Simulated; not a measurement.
Entries from a set of simulations; values are calculated unless marked as measured.

```xyz
2
Lattice="0.000 2.052 2.052 2.052 0.000 2.052 2.052 2.052 0.000" Properties=species:S:1:pos:R:3 pbc="T T T" subject="TiH (Fm-3m): from the cell to its phonons" method="DFT LDA, scalar-relativistic, plane waves, PAW" program="unnamed code" settings_of_one_run="cutoff 420 eV, 16×16×16 k-mesh, 4×4×4 q-mesh, Methfessel-Paxton occupations, smearing width 0.15 eV" cost="2 runs, 1.9 min in all on 4 threads of Arm Neoverse V2, shared host (the runs of this entry)" notes="The program’s warnings: vibrations at or below zero. With no gap, or one that is small against the smearing, the frequencies hang on the k mesh and the smearing, most of all near Kohn anomalies. The phonon runs are without spin polarisation, although the cell has an odd electron count. These are harmonic frequencies at zero temperature: anharmonic shifts, linewidths and thermal expansion are left out." space_group_within_0p01_a="Fm-3m" volume_per_atom="8.63 Å³" electronic_character="no gap on this mesh" highest_optical_mode_at_the_zone_centre_no_lo_to_term="956 cm⁻¹" lowest_optical_zone_centre_mode="956 cm⁻¹" lowest_mode_on_the_q_mesh_acoustic_modes_at_gamma_apart="56.4 cm⁻¹" highest_frequency_on_the_path_or_at_a_solved_wavevector="990 cm⁻¹" imaginary_modes_on_the_4x4x4_q_mesh="none"
Ti    0.000    0.000    0.000
H     2.052    2.052    2.052
```

[Logs are printed without paths, hosts, clocks, repeated set-up lines and the standing remarks that a program may print on its own settings, such as how far it seeks lower states.]

[Hosts, paths, dates, database ids (printed as entryN), source tags and the programs' standing remarks are cut or masked in the printed files.]
